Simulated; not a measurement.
**The substitutional impurity Mg_Si in Si3N4 (P6_3/m) at charge +1**

How does the lattice of Si3N4 (P6_3/m) respond to Mg_Si at charge +1, and which states lie at the filling edge? The model is a cell of 126 host atoms with 1 Si taken out and 1 Mg put in.

Program: an electronic-structure code. Level of theory: plane-wave PAW DFT, PBEsol; relaxation and single points of a defect supercell at fixed charge in a uniform background. Results are calculated unless marked as measured.

### 1. Set-up

The cell holds 126 atoms: 53 Si, 72 N and 1 Mg. Cell: a = 13.206 Å, b = 13.206 Å, c = 8.731 Å, α = 90.0°, β = 90.0°, γ = 120.0°. It derives from Si3N4 (space group P6_3/m). Nearest the centre at fractional (0.353, 0.473, 0.583): Mg44 at 0.00 Å, N62 at 1.73 Å, N113 at 1.74 Å, N71 at 1.74 Å, N67 at 1.74 Å, Si86 at 2.91 Å, Si2 at 2.91 Å, Si56 at 3.00 Å. The cell carries charge +1.

The host's dielectric constants go in as inputs: (4.29, 4.29, 4.37) for the electrons alone, (8.29, 8.29, 8.25) with the ions, from a response run on this crystal (DFPT, PBEsol) at that run's own cell.

The cell's shortest repeat is 8.7 Å.

The run is spin-polarised, with the moment locked to 3 μB.

### 2. Relaxation, PBEsol

Each atom starts 0.05 Å or so off its site in a random direction: a symmetric start keeps its symmetry, and would miss off-centre moves and Jahn–Teller distortions. Forces are taken at one point at (¼, ¼, ¼). The cell holds 1 electron fewer than the neutral one, with a uniform background that keeps it neutral on the whole. The moment is locked at 3 μB to get this spin state; other moments, where tried, are runs of their own.

A first try with fixed occupations did not converge (100 cycles in all, 8 min). This run has a Fermi–Dirac width of 0.01 eV.

File qp1_M3.relax_smeared/input.yaml:

```yaml
crystal:
  lattice:
    - [11.43668588, 6.60297367, 0.0]
    - [-11.43668588, 6.60297367, 0.0]
    - [0.0, 0.0, 8.73076733]
  atoms:
    - { symbol: Si, position: [0.01950046, 0.80655545, 0.25] }
    - { symbol: Si, position: [0.3528338, 0.47322211, 0.25] }
    - { symbol: Si, position: [0.68616713, 0.13988878, 0.25] }
    - { symbol: Si, position: [0.21294502, 0.01950046, 0.08333333] }
    - { symbol: Si, position: [0.54627835, 0.68616713, 0.08333333] }
    - { symbol: Si, position: [0.87961168, 0.3528338, 0.08333333] }
    - { symbol: Si, position: [0.13988878, 0.45372165, 0.08333333] }
    - { symbol: Si, position: [0.47322211, 0.12038832, 0.08333333] }
    - { symbol: Si, position: [0.80655545, 0.78705498, 0.08333333] }
    - { symbol: Si, position: [0.19344455, 0.21294502, 0.25] }
    - { symbol: Si, position: [0.52677789, 0.87961168, 0.25] }
    - { symbol: Si, position: [0.86011122, 0.54627835, 0.25] }
    - { symbol: Si, position: [0.12038832, 0.6471662, 0.25] }
    - { symbol: Si, position: [0.45372165, 0.31383287, 0.25] }
    - { symbol: Si, position: [0.78705498, 0.98049954, 0.25] }
    - { symbol: Si, position: [0.31383287, 0.86011122, 0.08333333] }
    - { symbol: Si, position: [0.6471662, 0.52677789, 0.08333333] }
    - { symbol: Si, position: [0.98049954, 0.19344455, 0.08333333] }
    - { symbol: "N", position: [0.0, 0.66666667, 0.25] }
    - { symbol: "N", position: [0.33333333, 0.33333333, 0.25] }
    - { symbol: "N", position: [0.66666667, 0.0, 0.25] }
    - { symbol: "N", position: [0.0, 0.33333333, 0.08333333] }
    - { symbol: "N", position: [0.33333333, 0.0, 0.08333333] }
    - { symbol: "N", position: [0.66666667, 0.66666667, 0.08333333] }
    - { symbol: "N", position: [0.21345843, 0.45653274, 0.25] }
    - { symbol: "N", position: [0.54679176, 0.12319941, 0.25] }
    - { symbol: "N", position: [0.8801251, 0.78986608, 0.25] }
    - { symbol: "N", position: [0.09025902, 0.8801251, 0.08333333] }
    - { symbol: "N", position: [0.42359235, 0.54679176, 0.08333333] }
    - { symbol: "N", position: [0.75692569, 0.21345843, 0.08333333] }
    - { symbol: "N", position: [0.12319941, 0.57640765, 0.08333333] }
    - { symbol: "N", position: [0.45653274, 0.24307431, 0.08333333] }
    - { symbol: "N", position: [0.78986608, 0.90974098, 0.08333333] }
    - { symbol: "N", position: [0.21013392, 0.09025902, 0.25] }
    - { symbol: "N", position: [0.54346726, 0.75692569, 0.25] }
    - { symbol: "N", position: [0.87680059, 0.42359235, 0.25] }
    - { symbol: "N", position: [0.1198749, 0.21013392, 0.08333333] }
    - { symbol: "N", position: [0.45320824, 0.87680059, 0.08333333] }
    - { symbol: "N", position: [0.78654157, 0.54346726, 0.08333333] }
    - { symbol: "N", position: [0.24307431, 0.78654157, 0.25] }
    - { symbol: "N", position: [0.57640765, 0.45320824, 0.25] }
    - { symbol: "N", position: [0.90974098, 0.1198749, 0.25] }
    - { symbol: Si, position: [0.01950046, 0.80655545, 0.58333333] }
    - { symbol: Mg, position: [0.3528338, 0.47322211, 0.58333333] }
    - { symbol: Si, position: [0.68616713, 0.13988878, 0.58333333] }
    - { symbol: Si, position: [0.21294502, 0.01950046, 0.41666667] }
    - { symbol: Si, position: [0.54627835, 0.68616713, 0.41666667] }
    - { symbol: Si, position: [0.87961168, 0.3528338, 0.41666667] }
    - { symbol: Si, position: [0.13988878, 0.45372165, 0.41666667] }
    - { symbol: Si, position: [0.47322211, 0.12038832, 0.41666667] }
    - { symbol: Si, position: [0.80655545, 0.78705498, 0.41666667] }
    - { symbol: Si, position: [0.19344455, 0.21294502, 0.58333333] }
    - { symbol: Si, position: [0.52677789, 0.87961168, 0.58333333] }
    - { symbol: Si, position: [0.86011122, 0.54627835, 0.58333333] }
    - { symbol: Si, position: [0.12038832, 0.6471662, 0.58333333] }
    - { symbol: Si, position: [0.45372165, 0.31383287, 0.58333333] }
    - { symbol: Si, position: [0.78705498, 0.98049954, 0.58333333] }
    - { symbol: Si, position: [0.31383287, 0.86011122, 0.41666667] }
    - { symbol: Si, position: [0.6471662, 0.52677789, 0.41666667] }
    - { symbol: Si, position: [0.98049954, 0.19344455, 0.41666667] }
    - { symbol: "N", position: [0.0, 0.66666667, 0.58333333] }
    - { symbol: "N", position: [0.33333333, 0.33333333, 0.58333333] }
    - { symbol: "N", position: [0.66666667, 0.0, 0.58333333] }
    - { symbol: "N", position: [0.0, 0.33333333, 0.41666667] }
    - { symbol: "N", position: [0.33333333, 0.0, 0.41666667] }
    - { symbol: "N", position: [0.66666667, 0.66666667, 0.41666667] }
    - { symbol: "N", position: [0.21345843, 0.45653274, 0.58333333] }
    - { symbol: "N", position: [0.54679176, 0.12319941, 0.58333333] }
    - { symbol: "N", position: [0.8801251, 0.78986608, 0.58333333] }
    - { symbol: "N", position: [0.09025902, 0.8801251, 0.41666667] }
    - { symbol: "N", position: [0.42359235, 0.54679176, 0.41666667] }
    - { symbol: "N", position: [0.75692569, 0.21345843, 0.41666667] }
    - { symbol: "N", position: [0.12319941, 0.57640765, 0.41666667] }
    - { symbol: "N", position: [0.45653274, 0.24307431, 0.41666667] }
    - { symbol: "N", position: [0.78986608, 0.90974098, 0.41666667] }
    - { symbol: "N", position: [0.21013392, 0.09025902, 0.58333333] }
    - { symbol: "N", position: [0.54346726, 0.75692569, 0.58333333] }
    - { symbol: "N", position: [0.87680059, 0.42359235, 0.58333333] }
    - { symbol: "N", position: [0.1198749, 0.21013392, 0.41666667] }
    - { symbol: "N", position: [0.45320824, 0.87680059, 0.41666667] }
    - { symbol: "N", position: [0.78654157, 0.54346726, 0.41666667] }
    - { symbol: "N", position: [0.24307431, 0.78654157, 0.58333333] }
    - { symbol: "N", position: [0.57640765, 0.45320824, 0.58333333] }
    - { symbol: "N", position: [0.90974098, 0.1198749, 0.58333333] }
    - { symbol: Si, position: [0.01950046, 0.80655545, 0.91666667] }
    - { symbol: Si, position: [0.3528338, 0.47322211, 0.91666667] }
    - { symbol: Si, position: [0.68616713, 0.13988878, 0.91666667] }
    - { symbol: Si, position: [0.21294502, 0.01950046, 0.75] }
    - { symbol: Si, position: [0.54627835, 0.68616713, 0.75] }
    - { symbol: Si, position: [0.87961168, 0.3528338, 0.75] }
    - { symbol: Si, position: [0.13988878, 0.45372165, 0.75] }
    - { symbol: Si, position: [0.47322211, 0.12038832, 0.75] }
    - { symbol: Si, position: [0.80655545, 0.78705498, 0.75] }
    - { symbol: Si, position: [0.19344455, 0.21294502, 0.91666667] }
    - { symbol: Si, position: [0.52677789, 0.87961168, 0.91666667] }
    - { symbol: Si, position: [0.86011122, 0.54627835, 0.91666667] }
    - { symbol: Si, position: [0.12038832, 0.6471662, 0.91666667] }
    - { symbol: Si, position: [0.45372165, 0.31383287, 0.91666667] }
    - { symbol: Si, position: [0.78705498, 0.98049954, 0.91666667] }
    - { symbol: Si, position: [0.31383287, 0.86011122, 0.75] }
    - { symbol: Si, position: [0.6471662, 0.52677789, 0.75] }
    - { symbol: Si, position: [0.98049954, 0.19344455, 0.75] }
    - { symbol: "N", position: [0.0, 0.66666667, 0.91666667] }
    - { symbol: "N", position: [0.33333333, 0.33333333, 0.91666667] }
    - { symbol: "N", position: [0.66666667, 0.0, 0.91666667] }
    - { symbol: "N", position: [0.0, 0.33333333, 0.75] }
    - { symbol: "N", position: [0.33333333, 0.0, 0.75] }
    - { symbol: "N", position: [0.66666667, 0.66666667, 0.75] }
    - { symbol: "N", position: [0.21345843, 0.45653274, 0.91666667] }
    - { symbol: "N", position: [0.54679176, 0.12319941, 0.91666667] }
    - { symbol: "N", position: [0.8801251, 0.78986608, 0.91666667] }
    - { symbol: "N", position: [0.09025902, 0.8801251, 0.75] }
    - { symbol: "N", position: [0.42359235, 0.54679176, 0.75] }
    - { symbol: "N", position: [0.75692569, 0.21345843, 0.75] }
    - { symbol: "N", position: [0.12319941, 0.57640765, 0.75] }
    - { symbol: "N", position: [0.45653274, 0.24307431, 0.75] }
    - { symbol: "N", position: [0.78986608, 0.90974098, 0.75] }
    - { symbol: "N", position: [0.21013392, 0.09025902, 0.91666667] }
    - { symbol: "N", position: [0.54346726, 0.75692569, 0.91666667] }
    - { symbol: "N", position: [0.87680059, 0.42359235, 0.91666667] }
    - { symbol: "N", position: [0.1198749, 0.21013392, 0.75] }
    - { symbol: "N", position: [0.45320824, 0.87680059, 0.75] }
    - { symbol: "N", position: [0.78654157, 0.54346726, 0.75] }
    - { symbol: "N", position: [0.24307431, 0.78654157, 0.91666667] }
    - { symbol: "N", position: [0.57640765, 0.45320824, 0.91666667] }
    - { symbol: "N", position: [0.90974098, 0.1198749, 0.91666667] }
  host:
    repeats: [1, 1, 3]
    atoms:
      - { symbol: Si, position: [0.01950046, 0.80655545, 0.75] }
      - { symbol: Si, position: [0.3528338, 0.47322211, 0.75] }
      # ... 40 more atoms of the perfect host
total_charge: 1
basis:
  ecutwfc: 420
  xc_grid: 2
hamiltonian:
  xc: pbesol
  pseudopotentials: { kind: paw, paw: { folder: soft_1 }, xc_functional: pbe }
kpoints:
  mp_grid: { grid: [1, 1, 1], shift: [0.25, 0.25, 0.25] }
magnetization:
  spin_polarized: true
  initial_magnetization: 3
  spin_locking: { lock_magnetization: hard }
scf:
  occupations: { method: fermi_dirac, width: 0.01 }
  max_iter: 100
output:
  forces: true
  charged_corrections:
    epsilon: [4.29, 4.29, 4.37]
    static_epsilon: [8.29, 8.29, 8.25]
    defect_position: [0.352834, 0.473222, 0.583333]
relax:
  f_tol: 0.02
  max_steps: 80
  random_displacement: { amplitude: 0.05, seed: 2774 }
checkpoint:
  write: "../qp1_M3.relax_smeared.run"
  compress: false
  write_wavefunctions: true
  write_every: 100000
```

Command:

```console
$ dft run input.yaml --threads 4 --pin off --max-ram 15073MiB --backend cpu --events-out ev --progress --plain --runs-dir out
```

Numbers of over 12 decimals in the logs are rounded to 6 here.

What it wrote:

```text
[... repeated set-up lines and file paths are left out, and long positions are rounded to six places ...]
Engine: dft, aarch64-unknown-linux-gnu
Pseudopotentials: kind: paw
Pseudopotential: Si, paw, valence charge 4, recommended cutoff 420 eV (normal), soft_1/Si.paw
Pseudopotential: N, paw, valence charge 5, recommended cutoff 420 eV (normal), soft_1/N.paw
Pseudopotential: Mg, paw, valence charge 10, recommended cutoff 420 eV (normal), soft_1/Mg.paw
Functional definition: PBEsol
  exchange = pbesol_x
  correlation = pbesol_c
Crystal: 126 atoms, lattice volume = 1318.628 Å³
Basis set: ecut = 420 eV, 25805 PW (Γ), exchange–correlation on 180×180×120 points (8 copies of the dense FFT grid, shifted against one another)
Bands: 418, of which v1, the nominal top of the filled ones, is band 291 counted from 1 (290 counted from 0)
Symmetry: 1 space group operations
k-points: 1
Non-local potential: Si, projectors of the file, l = 0: 2, l = 1: 2, l = 2: 1
Non-local potential: N, projectors of the file, l = 0: 2, l = 1: 2, l = 2: 1
Non-local potential: Mg, projectors of the file, l = 0: 3, l = 1: 2, l = 2: 1
PAW form: soft (Blöchl's): semilocal exchange-correlation on the pseudo side does not see the compensation charge
PAW frozen core: Si, regenerated for the run's functional, and the local potential with it (the file was generated under x = pbe(κ = 0.804, μ = 0.219515), c = pbe(β = 0.066725))
PAW frozen core: N, regenerated for the run's functional, and the local potential with it (the file was generated under x = pbe(κ = 0.804, μ = 0.219515), c = pbe(β = 0.066725))
PAW frozen core: Mg, regenerated for the run's functional, and the local potential with it (the file was generated under x = pbe(κ = 0.804, μ = 0.219515), c = pbe(β = 0.066725))
PAW one-centre angular grid: Si, 110 points (default); XC on 64 Gauss nodes
PAW one-centre angular grid: N, 110 points (default); XC on 64 Gauss nodes
PAW one-centre angular grid: Mg, 110 points (default); XC on 64 Gauss nodes
Initial density: superposition of atomic densities (chi_scale 0.1, normalization cell, long waves kept (reshape's long-wave potential 0.28 eV rms))
Starting moments: Σ|m| = 3 μB on 126 of 126 sites
Initial wavefunctions: pseudopotential atomic-orbital guess
Functional: x = pbesol(κ = 0.804, μ = 0.123457), c = pbesol(β = 0.046)
SCF iter   1: F=—  HF=-62352.161708 eV  |F-HF|=—  |Δ(HF+E_count)|=         —  Δρ=7.55e-2 (↑7.55e-2 ↓7.40e-2)  dr2=3.31e2  dr2_m=2.57e-1  M=3.000 μB ∫|m|=3.021 μB  β_m=0.30  ethr=3.10e-3  ⟨swp⟩=6.0  Hψ=3786  notcnv=0  defer=110
preconditioner: auto → Resta (q_TF=auto, 2.380 Å⁻¹)  ε∞=3.6  [insulator: Δε(μ)=0.079 eV  Ē_g=15.209 eV  σ=0.010 eV  W_gap=0.96  n_scr=282 (ndim 8)  ℏωp=24.5 eV  f_vac=0.009  D(μ)=3.80/eV (n_scr^D=8)  ε∞_Penn≈3.6]
spin=Collinear: Resta preconditioning applied to the charge; magnetization (m = ρ↑ − ρ↓) channel mixes plain (no charge-response kernel on spin).
SCF iter   2: F=—  HF=-62274.234522 eV  |F-HF|=—  |Δ(HF+E_count)|=    7.79e1  Δρ=3.86e-2 (↑3.86e-2 ↓3.81e-2)  dr2=8.33e1  dr2_m=1.49e-1  M=3.000 μB ∫|m|=3.052 μB  β_m=0.44  ethr=3.10e-3  ⟨swp⟩=3.0  Hψ=1553  notcnv=0  defer=242
SCF iter   3: F=—  HF=-62251.412028 eV  |F-HF|=—  |Δ(HF+E_count)|=    2.28e1  Δρ=1.83e-2 (↑1.46e-2 ↓1.83e-2)  dr2=9.76e0  dr2_m=3.15e-1  M=3.000 μB ∫|m|=3.179 μB  β_m=0.54  ethr=3.10e-3  ⟨swp⟩=7.0  Hψ=1210  notcnv=0  defer=242
SCF iter   4: F=—  HF=-62250.586109 eV  |F-HF|=—  |Δ(HF+E_count)|=   8.26e-1  Δρ=1.05e-2 (↑7.68e-3 ↓1.05e-2)  dr2=4.36e0  dr2_m=1.13e-1  M=3.000 μB ∫|m|=3.180 μB  β_m=0.56  ethr=1.68e-3  ⟨swp⟩=3.0  Hψ=1065  notcnv=0  defer=242
SCF iter   5: F=—  HF=-62250.305273 eV  |F-HF|=—  |Δ(HF+E_count)|=   2.81e-1  Δρ=8.47e-3 (↑2.80e-3 ↓8.47e-3)  dr2=2.97e0  dr2_m=1.60e-1  M=3.000 μB ∫|m|=3.246 μB  β_m=0.47  ethr=7.51e-4  ⟨swp⟩=4.0  Hψ=1056  notcnv=0  defer=242
[...]
Magnetization: 3.0000 μB (292.0000 up, 289.0000 down)
Absolute magnetization: 3.1956 μB (∫|ρ↑−ρ↓|, with the PAW one-centre terms)
Spin contamination: 0.0044 ħ² per cell (⟨S²⟩ above its minimum at these occupations)
Per-site moments (μB) at R_I (Å): [(-0.000120593, 0.712795), (-0.000200266, 0.685214), (-5.0273633210502646e-5, 0.712703), [... 123 left out ...]
Free energy (F): -62257.660993 eV
Harris-Foulkes:  -62257.660993 eV  (|F-HF|=5.57e-9)
Internal energy: -62257.654123 eV  (E = F + TS)
E sigma→0 (E₀):  -62257.657558 eV
Entropy (-TS):   -0.006870 eV (-0.055 meV/atom)
Fermi energy:    7.813055 (↑ 10.212951, ↓ 7.802803) eV
--- Per-component energies (eV) ---
  E_band       = 144.948359
  E_kinetic    = 11965.763950
  E_local      = -20092.854028  (includes V_loc(G=0)·N_el)
  E_nonlocal   = 3850.429133
  E_hartree    = 7080.321552
  E_xc         = -7335.090284
  E_vxc        = -8105.540844  (∫ρ·V_xc dr)
  E_paw        = -35584.329178  (= ΣΔE_a)
  E_vpaw       = -1633.557679  (= ΣTr[D̂ρ^β])
  E_aug_tail   = 0.064367  (compensation charges beyond the density's cutoff)
  E_ewald      = -22145.714329
  E_core_change = 3.754694  (= ΣΔE_core)
  E_smearing   = -0.006870  (= −TS)
  E_closure    = -0.000000  (closes the sum)
  E_deformation_potential = 16.271560  (in the stress; not in F)
  Σ components = -62257.660993   (vs F -62257.660993, Δ=0.00e0)
--- Forces (eV/Å), atoms counted from 1 ---
  atom   1  Si    -0.00047676    -0.00113016    -0.00034842
  atom   2  Si    -0.00153292    -0.00094897     0.00183386
  [... 41 atoms left out ...]
  atom  44  Mg    -0.00018368    -0.00231148    -0.00144826
  [... 2 atoms left out ...]
  atom  47  Si    -0.00029232    -0.00424068     0.00012959
  [... 4 atoms left out ...]
  atom  52  Si     0.00040027    -0.00102652    -0.00130749
  [... 3 atoms left out ...]
  atom  56  Si     0.00054841     0.00079918    -0.00116963
  [... 5 atoms left out ...]
  atom  62  N      0.00079788    -0.00018300     0.00365087
  [... 4 atoms left out ...]
  atom  67  N      0.00118299     0.00314615     0.00187838
  [... 3 atoms left out ...]
  atom  71  N      0.00233843     0.00615714     0.00185323
  [... 14 atoms left out ...]
  atom  86  Si    -0.00256563     0.00133540     0.00149474
  [... 26 atoms left out ...]
  atom 113  N      0.00236868     0.00509474    -0.00422565
  [... 13 atoms left out ...]
  max |Σ_I F_I| component: 2.27e-5 eV/Å
--- Charged-cell corrections in eV (Makov–Payne, q = +1.000 e, ε = [8.290, 8.290, 8.250]) ---
  F (periodic)     = -62257.660993  (uncorrected; the corrections below are reported, never added to it)
  E_corr1          = +0.218289  (monopole, q²α_M/2ε̄L, of the cell on which ε is isotropic)
  F Makov-Payne    = -62257.442703  (F + E_corr1; no measured alignment; for a localised charge, not one spread in a band: unchecked)
  no potential alignment in this run, which stands beside a crystal: run the host's input off dft write-host-input, and read the two finished runs by dft place-levels (neither reads a slab, a wire or a sheet, whose cell leaves a vacuum)
--- Band table (eV) ---
  k-point 0 ↑: bands = ["-63.7663", "-30.7379", "-30.7306", "-30.7278", [... 410 left out ...] "17.1781", "17.1845", "17.2066", "17.2301"]
  k-point 0 ↓: bands = ["-63.7679", "-30.7396", "-30.7322", "-30.7297", [... 410 left out ...] "17.1958", "17.2028", "17.2226", "17.2445"]
--- Relaxed structure (7 steps of the walk, 7 accepted, 0 SCFs on fresh bases) ---
  F+E_penalty+E_count = -62257.66099277 eV   max|allowed force component| = 6.157e-3 eV/Å
  atoms:
    - { symbol: Si, position: [0.019416, 0.806096, 0.249276] }
    - { symbol: Si, position: [0.353595, 0.477025, 0.250692] }
    [... 41 atoms left out ...]
    - { symbol: Mg, position: [0.357503, 0.476143, 0.584200] }
    [... 2 atoms left out ...]
    - { symbol: Si, position: [0.549796, 0.689352, 0.413822] }
    [... 4 atoms left out ...]
    - { symbol: Si, position: [0.189040, 0.204296, 0.583788] }
    [... 3 atoms left out ...]
    - { symbol: Si, position: [0.457209, 0.311373, 0.583579] }
    [... 5 atoms left out ...]
    - { symbol: N, position: [0.330435, 0.315760, 0.583913] }
    [... 4 atoms left out ...]
    - { symbol: N, position: [0.199161, 0.452866, 0.584025] }
    [... 3 atoms left out ...]
    - { symbol: N, position: [0.434824, 0.554587, 0.398184] }
    [... 14 atoms left out ...]
    - { symbol: Si, position: [0.353762, 0.477088, 0.917864] }
    [... 26 atoms left out ...]
    - { symbol: N, position: [0.435330, 0.554758, 0.770307] }
    [... 13 atoms left out ...]
[key lines of the parts left out:]
SCF converged after 10 iterations
```

The job ended after 11 min (4 threads of Arm Neoverse V1, shared host; peak memory 5.6 GiB).

Relaxation path:

```tsv
step	energy less that of the first step (eV)	largest force component (eV/Å)
1	0.0000	6.3256
2	-4.6714	3.4483
3	-7.5560	0.3366
4	-7.5835	0.4049
5	-7.6053	0.0934
6	-7.6076	0.0490
7	-7.6084	0.0062
```

The atoms that moved most (Å, from the sites as typed, ahead of the random displacement, the mean shift of all atoms taken out):

```tsv
atom	dx	dy	dz	length
N113	0.043	0.127	0.173	0.219
N62	0.167	-0.138	0.001	0.217
N71	0.039	0.123	-0.165	0.209
N67	-0.122	-0.121	0.002	0.172
N76	0.017	-0.130	-0.001	0.131
Si52	0.048	-0.089	0.000	0.101
N35	0.004	0.093	-0.019	0.095
N119	0.005	0.090	0.025	0.093
```

The largest force component ends at 0.0062 eV/Å, within the tolerance of 0.02 eV/Å. The energy fell by 7.61 eV, counted from the randomly displaced start.

Neighbours of Mg44 at the end:

```tsv
atom	distance (Å)
N71	1.922
N113	1.925
N67	1.956
N62	1.964
Si2	2.912
Si86	2.914
N83	3.036
Si56	3.055
Si47	3.072
Si89	3.076
```

(Continued in part 2 of 2.)

[Logs are printed without paths, hosts, clocks, repeated set-up lines and the standing remarks that a program may print on its own settings, such as how far it seeks lower states.]

[Hosts, paths, dates, database ids (printed as entryN), source tags and the programs' standing remarks are cut or masked in the printed files.]

[A defect's name tells the site on which it was built; relaxed atoms can leave that site.]

[For some hosts the program warned that the k-mesh of the response run may be too coarse for force constants and the static dielectric constant; such warnings are not shown here.]
